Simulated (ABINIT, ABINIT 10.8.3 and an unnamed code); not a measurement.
## Excitons of CsSnBr3 (Pm-3m): kernels and approximations

Wanted: excitons and ε₂ of CsSnBr3 (Pm-3m), with cost.

Method: PBE and many-body steps on it, plane waves, in ABINIT 10.8.3 and the unnamed code.

This is a report of a sequence of runs, with most program output left out.

## 1. The starting structure

The structure is cubic, space group Pm-3m (No. 221). Conventional cell: a = 5.785 Å, b = 5.785 Å, c = 5.785 Å, α = 90.00°, β = 90.00°, γ = 90.00°. Nearest to Cs lie 12 Br at 4.09 Å. Nearest to Sn lie 6 Br at 2.89 Å. Nearest to Br lie 2 Sn at 2.89 Å and 4 Cs at 4.09 Å. Farther neighbours and most contacts between anions are not listed.

 The runs that relaxed it are not among those shown. Spin-orbit coupling is left out unless a step names it.

## 2. Empty states on the mesh, 2×2×2 mesh, 318 bands

This step: ABINIT 10.8.3; DFT, PBE, plane waves, norm-conserving pseudopotentials.

The sums over transitions need many empty states on a uniform mesh; this step solves for them.

Input file run.abi:

```
acell 3*1.0 Angstrom
rprim 
  5.784800000000 0.000000000000 0.000000000000
  0.000000000000 5.784800000000 0.000000000000
  0.000000000000 0.000000000000 5.784800000000
ntypat 3
znucl 55 50 35
natom 5
typat 1 2 3 3 3
xred 
  0.000000000000 0.000000000000 0.000000000000
  0.500000000000 0.500000000000 0.500000000000
  0.500000000000 0.000000000000 0.500000000000
  0.500000000000 0.500000000000 0.000000000000
  0.000000000000 0.500000000000 0.500000000000
pp_dirpath "pseudos"
pseudos "Cs.upf, Sn.upf, Br.upf"
ecut 32
ngkpt 2 2 2
nshiftk 1
shiftk 0 0 0
kptopt 1
chksymbreak 0
iscf -2
irdden 1
istwfk *1
nband 318
nbdbuf 28
tolwfr 1e-09
nstep 60
prtvol 0
indata_prefix "in"
outdata_prefix "out"
tmpdata_prefix "tmp"
```

On the command line:

```bash
$ OMP_NUM_THREADS=1 mpirun -n 4 abinit run.abi > log
```

Numbers from this step:

```
gap                                                           : 0.3543 eV
k of the valence top                                          : 0.5, 0.5, 0.5
k of the conduction bottom                                    : 0.5, 0.5, 0.5
least direct gap                                              : 0.3543 eV
k points computed                                             : 4
lowest point of the top converged band, above the valence top : 62.8153 eV
```

On this mesh the gap is 0.354 eV.

The density comes from a self-consistent run that is not shown.

## 3. Screening, 2×2×2 mesh, 290 bands, screening to 119.7 eV

The RPA dielectric matrix is built and inverted for each q.

This step: RPA screening on PBE, plane waves, norm-conserving pseudopotentials.

run.abi: that of step 2 with these lines changed.

```diff
@@ -23,10 +23,11 @@
 chksymbreak 0
-iscf -2
-irdden 1
 istwfk *1
-nband 318
-nbdbuf 28
-tolwfr 1e-09
-nstep 60
-prtvol 0
+occopt 1
+irdwfk 1
+optdriver 3
+nband 290
+ecuteps 4.4
+inclvkb 2
+awtr 1
+symchi 1
 indata_prefix "in"
```

Numbers from this step:

- ε∞ with local fields, on this mesh, along the program's q direction: 294.3
- the same without local fields: 391.4
- plasma frequency: 17.70 eV
- plane waves in the screening matrix: 587

Local fields lower ε∞ by 25 %. The value itself is an artefact of the mesh, where one narrow direct gap carries too much weight.

## 4. Self-energy, 2×2×2 mesh, 290 bands, screening to 119.7 eV

The self-energy is evaluated for the states that the input lists, and the levels follow from it, in one-shot runs by the linearised quasiparticle equation.

This step: G0W0 on PBE, plane waves, norm-conserving pseudopotentials.

run.abi: that of step 3 with these lines changed.

```diff
@@ -26,8 +26,17 @@
 irdwfk 1
-optdriver 3
+optdriver 4
 nband 290
+gwcalctyp 0
+ecutsigx 32
+symsigma 1
+nkptgw 2
+kptgw 
+  0.5000000000 0.5000000000 0.5000000000
+  0.0000000000 0.0000000000 0.0000000000
+bdgw 
+  19 25
+  20 25
 ecuteps 4.4
-inclvkb 2
-awtr 1
-symchi 1
+irdscr 1
+ppmodel 1
 indata_prefix "in"
```

This step gave:

```
G0W0 gap on the points computed              : 0.8930 eV
starting gap on the mesh                     : 0.3543 eV
k of the valence top                         : 0.5, 0.5, 0.5
k of the conduction bottom                   : 0.5, 0.5, 0.5
least direct G0W0 gap on the computed points : 0.8930 eV
```

The gap on the mesh goes from 0.35 eV to 0.89 eV, a correction of +0.54 eV.

The gap opens by 0.539 eV; the next steps shift the empty bands rigidly by 0.539 eV.

## 5. Excitons

Light makes an electron and a hole together. The Bethe-Salpeter equation adds their screened attraction and their exchange, in a window of bands around the gap.

This step: Bethe-Salpeter equation on PBE with a scissors shift, plane waves, norm-conserving pseudopotentials.

run.abi: that of step 4 with these lines changed.

```diff
@@ -26,17 +26,17 @@
 irdwfk 1
-optdriver 4
-nband 290
-gwcalctyp 0
-ecutsigx 32
-symsigma 1
-nkptgw 2
-kptgw 
-  0.5000000000 0.5000000000 0.5000000000
-  0.0000000000 0.0000000000 0.0000000000
-bdgw 
-  19 25
-  20 25
-ecuteps 4.4
+optdriver 99
+bs_calctype 1
+mbpt_sciss 0.539 eV
+bs_loband 14
+nband 31
+bs_exchange_term 1
+bs_coulomb_term 11
+bs_coupling 0
+bs_algorithm 1
+bs_freq_mesh 0 7 0.05 eV
+zcut 0.15 eV
+ecuteps 4
+ecutwfn 16
+inclvkb 2
 irdscr 1
-ppmodel 1
 indata_prefix "in"
```

Numbers from this step:

- direct gap of the transition levels: 0.8930 eV
- transitions in the window: 648
- first strong exciton (over a fiftieth of the strongest listed): 0.8319 eV
- lowest state: 0.8319 eV
- binding of the lowest state below the direct gap: 0.06114 eV
- Coulomb term of one mesh cell: 0.01201 eV

The lowest state lies at 0.832 eV, 0.061 eV under the direct gap.

Lines within 3 meV are set at the lowest of them, and the highest group, which the list may cut short, is left out. Lines of the exciton spectrum (strongest = 100):

```
position (eV)  lines merged  oscillator strength, relative
        0.832             3                            100
        2.329             3                            3.3
        2.495             3                            0.0
        3.450             3                            0.0
        3.458             3                            0.8
```

The ε₂ has structure finer than the step of the table below, so its rows give means over 0.25 eV, whole bins alone (the curve runs from 0 to 6.95 eV). Peaks (eV: height): BSE 0.850: 487; no electron-hole interaction 0.900: 443; Kohn-Sham, no shift 0.350: 427.

Mean over the three Cartesian directions of q; broadening 0.15 eV; transition window only. Limits: finite bands, cutoff and mesh; exchange with frozen shells missing; no spin-orbit coupling; coarse k mesh. ε₂ against photon energy; means over each step:

```
photon energy (eV)    BSE  no electron-hole interaction  Kohn-Sham, no shift
              0.25   23.1                          16.4                  272
              0.50   88.3                          57.1                  236
              0.75    356                           248                 53.9
              1.00    243                           294                 19.5
              1.25   59.5                          73.0                 10.8
              1.50   23.3                          26.3                 10.2
              1.75   12.7                          14.2                 24.0
              2.00   10.1                          11.7                 38.3
              2.25   16.6                          21.2                 11.7
              2.50   11.3                          41.7                 4.94
              2.75   4.58                          15.1                 3.73
              3.00   3.22                          6.06                 5.26
              3.25   4.00                          4.25                 7.84
              3.50   6.39                          5.34                 16.1
              3.75   8.95                          7.38                 11.8
              4.00   7.28                          15.8                 8.37
              4.25   3.39                          12.5                 7.75
              4.50   2.34                          9.39                 8.41
              4.75   2.22                          7.39                 3.17
              5.00   1.82                          9.30                 2.48
              5.25   1.54                          3.72                 2.15
              5.50   2.20                          2.57                 1.00
              5.75   2.34                          2.45                0.743
              6.00   1.02                          1.19                0.885
              6.25  0.724                         0.840                 1.62
              6.50  0.847                         0.900                 1.54
              6.75   1.81                          1.58                 2.32
```

## 6. Triplet (no exchange term)

run.abi: that of step 5 with these lines changed.

```diff
@@ -29,5 +29,5 @@
 mbpt_sciss 0.539 eV
-bs_loband 14
-nband 31
-bs_exchange_term 1
+bs_loband 19
+nband 25
+bs_exchange_term 0
 bs_coulomb_term 11
@@ -35,3 +35,3 @@
 bs_algorithm 1
-bs_freq_mesh 0 7 0.05 eV
+bs_freq_mesh 0 5 0.05 eV
 zcut 0.15 eV
```

The lowest triplet lies at 0.654 eV; without spin-orbit coupling triplets are dark, so no spectrum is read.

## 7. Beyond Tamm-Dancoff

run.abi: that of step 6 with these lines changed.

```diff
@@ -31,5 +31,5 @@
 nband 25
-bs_exchange_term 0
+bs_exchange_term 1
 bs_coulomb_term 11
-bs_coupling 0
+bs_coupling 1
 bs_algorithm 1
```

This step gave:

| Property | Result |
| --- | --- |
| direct gap of the transition levels | 0.8930 eV |
| transitions in the window | 96 |
| lowest state | 0.82 eV |
| binding of the lowest state below the direct gap | 0.07300 eV |
| Coulomb term of one mesh cell | 0.01201 eV |

The lowest state lies at 0.820 eV, 0.073 eV under the direct gap.

Mean over the three Cartesian directions of q; broadening 0.15 eV; transition window only. Limits: finite bands, cutoff and mesh; exchange with frozen shells missing; no spin-orbit coupling; coarse k mesh. Table of ε₂ by photon energy; read off at these points:

```
photon energy (eV)    BSE  no electron-hole interaction  Kohn-Sham, no shift
              0.00      0                             0                    0
              0.15   9.83                          8.48                  120
              0.25   18.3                          15.5                  275
              0.40   39.4                          32.0                  392
              0.55   89.3                          67.0                  154
              0.70    238                           164                 62.5
              0.80    396                           319                 38.8
              0.85    397                           409                 31.5
              0.95    240                           388                 21.8
              1.10   91.9                           152                 14.1
              1.20   54.6                          84.6                 11.3
              1.35   29.3                          42.3                 9.37
              1.50   17.9                          25.1                 9.62
              1.60   13.6                          19.0                 11.6
              1.75   9.63                          13.8                 21.4
              1.90   7.43                          11.5                 46.9
              2.05   6.56                          11.5                 32.4
              2.15   7.00                          13.5                 17.5
              2.30   10.4                          24.0                 8.46
              2.45   8.49                          49.3                 5.18
              2.55   5.41                          41.3                 4.13
              2.70   3.34                          17.3                 3.42
              2.85   2.50                          8.82                 3.58
              2.95   2.22                          6.43                 4.44
              3.10   2.09                          4.62                 5.59
              3.25   2.43                          3.90                 6.38
              3.40   3.97                          4.08                 12.8
              3.50   4.78                          4.98                 17.2
              3.65   3.15                          5.94                 9.53
              3.80   3.17                          6.93                 4.22
              3.90   4.51                          10.7                 2.76
              4.05   4.80                          17.3                 1.73
              4.20   2.53                          9.20                 1.25
              4.30   1.73                          5.37                 1.08
              4.45   1.09                          2.86                0.925
              4.60  0.831                          1.87                0.808
              4.75  0.741                          1.40                0.870
              4.85  0.760                          1.24                 1.07
              5.00  0.785                          1.07                 1.38
```

## 8. Dielectric constant by perturbation theory

This step: unnamed code; DFT, PBE, linear response to an electric field, plane waves, PAW.

The response to a uniform field gives ε∞, a yardstick for the screening that GW builds on its mesh.

Input file input.yaml:

```yaml
crystal:
  lattice:
    - [5.7848, 0.0, 0.0]
    - [0.0, 5.7848, 0.0]
    - [0.0, 0.0, 5.7848]
  atoms:
    - { symbol: Cs, position: [0.0, 0.0, 0.0] }
    - { symbol: Sn, position: [0.5, 0.5, 0.5] }
    - { symbol: Br, position: [0.5, 0.0, 0.5] }
    - { symbol: Br, position: [0.5, 0.5, 0.0] }
    - { symbol: Br, position: [0.0, 0.5, 0.5] }
kpoints:
  mp_grid: { grid: [4, 4, 4] }
hamiltonian:
  xc: pbe
scf:
  occupations: { method: fixed }
dielectric: {}
```

On the command line:

```bash
$ dft run input.yaml --threads 4 --pin off --max-ram 14745MiB --backend cpu --events-out ev --progress --plain --runs-dir out
```

Run time: 20 s. Hardware: 4 threads; peak memory 0.86 GiB; 74 s of CPU time.

The field response gives a mean ε∞ of 7.54, which the model screening below takes as its input.

## 9. Model screening

This step: ABINIT 10.8.3; Bethe-Salpeter equation on PBE with a scissors shift, plane waves, norm-conserving pseudopotentials.

run.abi: that of step 7 with these lines changed.

```diff
@@ -29,9 +29,9 @@
 mbpt_sciss 0.539 eV
-bs_loband 19
-nband 25
+bs_loband 14
+nband 31
 bs_exchange_term 1
-bs_coulomb_term 11
-bs_coupling 1
-bs_algorithm 1
-bs_freq_mesh 0 5 0.05 eV
+bs_coulomb_term 21
+bs_coupling 0
+bs_algorithm 2
+bs_freq_mesh 0 7 0.05 eV
 zcut 0.15 eV
@@ -40,3 +40,6 @@
 inclvkb 2
-irdscr 1
+mdf_epsinf 7.54
+irdden 1
+bs_haydock_niter 300
+bs_haydock_tol -0.02 0
 indata_prefix "in"
```

On the command line:

```bash
$ OMP_NUM_THREADS=1 mpirun -n 4 abinit run.abi > log
```

This step gave:

```
direct gap of the transition levels : 0.8930 eV
transitions in the window           : 648
Coulomb term of one mesh cell       : 0.4687 eV
```

Mean over the three Cartesian directions of q; broadening 0.15 eV; transition window only. Limits: finite bands, cutoff and mesh; exchange with frozen shells missing; no spin-orbit coupling; coarse k mesh; exciton not shown settled in the k mesh. ε₂ against photon energy; read off at these points:

```
photon energy (eV)    BSE  no electron-hole interaction  Kohn-Sham, no shift
              0.00      0                             0                    0
              0.20   66.1                          11.8                  187
              0.35    196                          25.3                  427
              0.40    279                          32.0                  392
              0.50    450                          51.8                  217
              0.60    345                          88.3                  111
              0.80   95.6                           319                 38.8
              0.90   56.8                           443                 26.0
              1.00   36.9                           294                 18.6
              1.20   19.0                          84.6                 11.4
              1.40   12.4                          35.0                 9.23
              1.60   10.8                          19.0                 11.7
              1.80   15.9                          12.8                 28.4
              2.00   42.2                          11.2                 42.6
              2.20   23.5                          15.7                 13.5
              2.40   8.61                          41.2                 6.11
              2.60   4.83                          31.3                 3.99
              2.80   3.71                          10.8                 3.66
              3.00   4.26                          5.81                 5.43
              3.20   6.83                          4.26                 6.28
              3.40   8.92                          4.37                 13.8
              3.60   16.1                          6.37                 14.8
              3.80   7.59                          7.59                 11.6
              4.00   6.02                          18.0                 7.82
              4.20   3.51                          12.5                 6.68
              4.40   3.62                          12.2                 11.1
              4.60   3.79                          6.86                 5.20
              4.80   1.79                          7.59                 2.66
              5.00   1.50                          10.5                 2.37
              5.20   2.02                          4.06                 2.61
              5.40   1.87                          2.61                 1.23
              5.60  0.883                          2.66                0.821
              5.80  0.659                          2.19                0.720
              6.00  0.616                          1.14                0.843
              6.20  0.811                         0.856                 1.49
              6.40   1.59                         0.804                 1.70
              6.60   1.40                          1.04                 1.46
              6.80   1.50                          1.84                 2.67
```

## 10. Empty states on the mesh, 4×4×4 mesh, 39 bands

This step: DFT, PBE, plane waves, norm-conserving pseudopotentials.

run.abi: that of step 9 with these lines changed.

```diff
@@ -18,28 +18,15 @@
 ecut 32
-ngkpt 2 2 2
+ngkpt 4 4 4
 nshiftk 1
-shiftk 0 0 0
-kptopt 1
+shiftk 0.11 0.21 0.31
+kptopt 3
 chksymbreak 0
+iscf -2
+irdden 1
 istwfk *1
-occopt 1
-irdwfk 1
-optdriver 99
-bs_calctype 1
-mbpt_sciss 0.539 eV
-bs_loband 14
-nband 31
-bs_exchange_term 1
-bs_coulomb_term 21
-bs_coupling 0
-bs_algorithm 2
-bs_freq_mesh 0 7 0.05 eV
-zcut 0.15 eV
-ecuteps 4
-ecutwfn 16
-inclvkb 2
-mdf_epsinf 7.54
-irdden 1
-bs_haydock_niter 300
-bs_haydock_tol -0.02 0
+nband 39
+nbdbuf 4
+tolwfr 1e-09
+nstep 60
+prtvol 0
 indata_prefix "in"
```

This step gave:

| Item | Value |
| --- | --- |
| gap | 0.9181 eV |
| k of the valence top | -0.4725, -0.4475, -0.4225 |
| k of the conduction bottom | -0.4725, -0.4475, -0.4225 |
| least direct gap | 0.9181 eV |
| k points computed | 64 |
| lowest point of the top converged band, above the valence top | 6.760 eV |

On this mesh the gap is 0.918 eV.

(Part 1 of 2 ends here.)

[Paths, hosts, dates, memory and timing lines, banners, echoed tables and standing remarks are left out of the program output.]

[Logs are printed without paths, hosts, clocks, repeated set-up lines and the standing remarks that a program may print on its own settings, such as how far it seeks lower states.]

[Runs of the session that timed out or met a known fault of the program may be left out.]

[Hosts, paths, dates, database ids (printed as entryN), source tags and the programs' standing remarks are cut or masked in the printed files.]

[G0W0 gaps are taken among the corrected bands and points alone; a level outside them can change the order at an edge.]

[Where the unnamed code stands beside ABINIT at settings called matched, ABINIT's density can come from a denser mesh and the files from another edition; pairs whose starting gaps differed by over 0.03 eV were left out, so agreement reads better than it is.]
